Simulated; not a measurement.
# WO3 (P4/nmm): a band-gap study from LDA to G0W0 at the band limit, part 2 of 2

Wanted: the gap of WO3 (P4/nmm) by functionals, hybrids and G0W0, carried to the basis limit, with what remains uncertain.

Density functionals, hybrids, G0W0, plane waves, PAW. Known limits of the many-body steps: not at the basis limit; no spin-orbit coupling; coarse k mesh.

So far. Step 10 (G0W0@LDA, 2×2×4 mesh, 461 empty bands, screening to 150 …): Against the run with 4×4×4 mesh, 461 empty bands, screening to 150 eV, the gap moves by −0.25 eV, while the start moved by −0.14 eV. Step 11 (G0W0@HSE06, 4×4×4 mesh, 993 empty bands, screening to …): Against the run with 4×4×4 mesh, 993 empty bands, screening to 250 eV on LDA, the gap moves by +0.30 eV, while the start moved by +1.23 eV.

The database entry behind the starting cell lists a temperature of 1200 K, so it need not match the best structure at ambient conditions.

In doubt: masses and optical values from hybrid runs of this build are listed as unsure (steps 11, 14), which bears on the screening that GW takes from such a start.

### Step 12. G0W0@LDA, 4×4×4 mesh, 993 empty bands, screening to 250 eV, plasmon pole

A plasmon pole stands in for the full frequency dependence of the screening; this run shows what that costs in accuracy.

This step: G0W0 on LDA, plane waves, PAW.

File input.yaml:

```yaml
crystal:
  lattice:
    - [5.3031, 0.0, 0.0]
    - [0.0, 5.3031, 0.0]
    - [0.0, 0.0, 3.9348]
  atoms:
    - { symbol: W, position: [0.5, 0.0, 0.9336] }
    - { symbol: W, position: [0.0, 0.5, 0.0664] }
    - { symbol: O, position: [0.25, 0.75, 0.0] }
    - { symbol: O, position: [0.75, 0.75, 0.0] }
    - { symbol: O, position: [0.75, 0.25, 0.0] }
    - { symbol: O, position: [0.25, 0.25, 0.0] }
    - { symbol: O, position: [0.5, 0.0, 0.494] }
    - { symbol: O, position: [0.0, 0.5, 0.506] }
kpoints:
  mp_grid: { grid: [4, 4, 4] }
hamiltonian:
  xc: lda
scf:
  occupations: { method: fixed }
gw:
  n_empty_bands: 993
  ecut_chi: 250.0
  qp_bands: [v2, c2]
  qp_kpoints: band_edges
  screening: { model: godby_needs }
```

On the command line:

```console
$ dft run input.yaml --threads 3 --pin off --max-ram 64512MiB --backend cuda --events-out ev --progress --plain --runs-dir out --devices 1 --max-vram 24GiB  # rebuilt from the run's record
```

Wall time 1.8 min (1 × NVIDIA H100 80GB HBM3 (shared by 3 runs) with 3 threads of AMD EPYC 7R13 (Zen 3), shared host); peak memory 6.8 GiB.

This step gave:

- bands summed: 1025
- plasmon-pole fit frequency: 28.24 eV
- RPA ε∞ on this mesh (eigenvalues): 4.645, 9.225, 9.225
- plane waves in the screening matrix: 979
- G0W0 gap on the mesh: 1.490 eV
- k of the valence top: 0, 0, -0.5
- k of the conduction bottom: 0, 0, 0
- starting gap on the mesh: 0.5165 eV
- least direct G0W0 gap on the computed points: 1.499 eV

Against the run with 4×4×4 mesh, 993 empty bands, screening to 250 eV, the gap moves by −0.08 eV.

### Step 13. G0W0@LDA, 4×4×4 mesh, 1472 empty bands, screening to 325 eV, hard PAW files

Other atomic data (hard PAW) test the pseudisation: the cutoff goes from 420 to 930 eV and the valence electrons from 64 to 92, which opens shells that were frozen. Bands and screening cutoff change too, so the step is no clean test of the files.

input.yaml, as its differences from that of step 12:

```diff
@@ -18,2 +18,3 @@
   xc: lda
+  pseudopotentials: { kind: paw, source: dft }
 scf:
@@ -21,6 +22,6 @@
 gw:
-  n_empty_bands: 993
-  ecut_chi: 250.0
+  n_empty_bands: 1472
+  ecut_chi: 325.0
   qp_bands: [v2, c2]
   qp_kpoints: band_edges
-  screening: { model: godby_needs }
+  screening: { model: contour_deformation }
```

Run time: 4.3 min. Hardware: 1 × NVIDIA H100 80GB HBM3 (shared by 3 runs) with 3 threads; peak memory 11 GiB; 8.3 min of CPU time.

This step gave:

```
bands summed                                 : 1518
RPA ε∞ on this mesh (eigenvalues)            : 4.649, 9.224, 9.224
plane waves in the screening matrix          : 1467
G0W0 gap on the mesh                         : 1.622 eV
k of the valence top                         : 0, 0, -0.5
k of the conduction bottom                   : 0, 0, 0
starting gap on the mesh                     : 0.5201 eV
least direct G0W0 gap on the computed points : 1.630 eV
```

Against the run with 4×4×4 mesh, 993 empty bands, screening to 250 eV, the gap moves by +0.05 eV.

### Step 14. G0W0@PBE0, 4×4×4 mesh, 993 empty bands, screening to 250 eV

This step: G0W0 on PBE0, plane waves, PAW.

input.yaml, as its differences from that of step 13:

```diff
@@ -17,4 +17,3 @@
 hamiltonian:
-  xc: lda
-  pseudopotentials: { kind: paw, source: dft }
+  xc: pbe0
 scf:
@@ -22,4 +21,4 @@
 gw:
-  n_empty_bands: 1472
-  ecut_chi: 325.0
+  n_empty_bands: 993
+  ecut_chi: 250.0
   qp_bands: [v2, c2]
```

Wall time 4 min (1 × NVIDIA H100 80GB HBM3 (shared by 3 runs) with 3 threads); peak memory 4.8 GiB.

Numbers from this step:

* bands summed: 1025
* RPA ε∞ on this mesh (eigenvalues): 3.463, 4.735, 4.735
* plane waves in the screening matrix: 979
* G0W0 gap on the mesh: 2.092 eV
* k of the valence top: 0, 0, -0.5
* k of the conduction bottom: 0, 0, 0
* starting gap on the mesh: 2.477 eV
* least direct G0W0 gap on the computed points: 2.101 eV

Against the run with 4×4×4 mesh, 993 empty bands, screening to 250 eV on HSE06, the gap moves by +0.22 eV, while the start moved by +0.73 eV.

### Step 15. The ladder

Times are wall times on 1 × NVIDIA H100 80GB HBM3 (shared by 3 runs) with 3 threads of AMD EPYC 7R13 (Zen 3), shared host, good to a factor of about two. G0W0 rows are gaps on the mesh, lowered by the amount that the mesh misses the start's edges, a rough step that assumes the same correction there.

| level | gap (eV) | least direct gap (eV) | time |
| --- | --- | --- | --- |
| LDA | 0.52 | 0.52 | 5.8 s |
| LDA+SOC | 0.48 | 0.48 | 4.5 s |
| HSE06 | 1.75 | 1.76 | 22 s |
| PBE0 | 2.48 | 2.48 | 30 s |
| G0W0@LDA (163 empty bands) | 1.48 | - | 11 s |
| G0W0@LDA (461 empty bands) | 1.50 | - | 22 s |
| G0W0@LDA (993 empty bands) | 1.57 | - | 86 s |
| G0W0@LDA (461 empty bands, 2×2×4) | 1.25 | - | 7.2 s |
| G0W0@HSE06 (993 empty bands) | 1.87 | - | 4.4 min |
| G0W0@LDA (993 empty bands, plasmon pole) | 1.49 | - | 1.8 min |
| G0W0@LDA (1472 empty bands, hard PAW) | 1.62 | - | 4.3 min |
| G0W0@PBE0 (993 empty bands) | 2.09 | - | 4 min |

### Step 16. Adding up the best estimate

| term | eV | running total (eV) |
| --- | --- | --- |
| G0W0 on the mesh, top rung | 1.571 | 1.571 |
| to the limit, by a line in one over the bands through the two top rungs | +0.066 | 1.637 |
| spin-orbit change, from LDA | −0.042 | 1.595 |

Changes that are not added in, each against a run with equal bands and cutoff:

| change | eV |
| --- | --- |
| the coarser 2×2×4 mesh (change of the correction alone) | −0.11 |
| start HSE06 | +0.30 |
| plasmon pole in place of full frequency | −0.08 |
| start PBE0 | +0.52 |

### Step 17. Outcome

- LDA gap: 0.52 eV, indirect (only 8 meV under the direct gap)
- HSE06: 1.75 eV
- PBE0: 2.48 eV
- G0W0, top rung on the mesh: 1.57 eV
- best estimate, G0W0@LDA with spin-orbit change: 1.60 eV
- GW settings of the top rung: 4×4×4 mesh, 993 empty bands, screening to 250 eV
- known limits: one-shot GW, static lattice; coarse k mesh

**Reading.** The best estimate for G0W0@LDA is 1.60 eV, indirect (only 8 meV under the direct gap) by LDA+SOC, against 0.48 eV at the start (both with spin-orbit coupling). The pair of rungs below gives a limit −0.12 eV away. On hard PAW files with 1518 bands the gap on the mesh is 1.62 eV, against a limit of 1.64 eV on default PAW files; that run is itself short of its own limit, so the pair doesn't isolate the files. Of the changes left open the largest, +0.52 eV, comes from starting at PBE0. Among the functionals HSE06 comes nearest: +0.11 eV from the estimate without its spin-orbit term (1.64 eV). That ranking leans on the start chosen for G0W0. The RPA ε∞ on the GW mesh averages 7.7 against 6.7 from perturbation theory, which takes a denser mesh of its own: the GW mesh overstates the screening, which tends to leave the correction low. All runs took 19 min, 89 % of it in G0W0. The 4×4×4 mesh is coarse for this cell (its supercell is 16 Å along the shortest edge). The RPA ε∞ on it, from the LDA start, is 4.64 and 9.22; such meshes misread the long-range screening, most where the gap is narrow.

[Paths, hosts, dates, memory and timing lines, banners, echoed tables and standing remarks are left out of the program output.]

[Logs are printed without paths, hosts, clocks, repeated set-up lines and the standing remarks that a program may print on its own settings, such as how far it seeks lower states.]

[Runs of the session that timed out or met a known fault of the program may be left out.]

[Cells called generated may have been cut or substituted from an entry of the Crystallography Open Database or the Materials Project.]

[Hosts, paths, dates, database ids (printed as entryN), source tags and the programs' standing remarks are cut or masked in the printed files.]
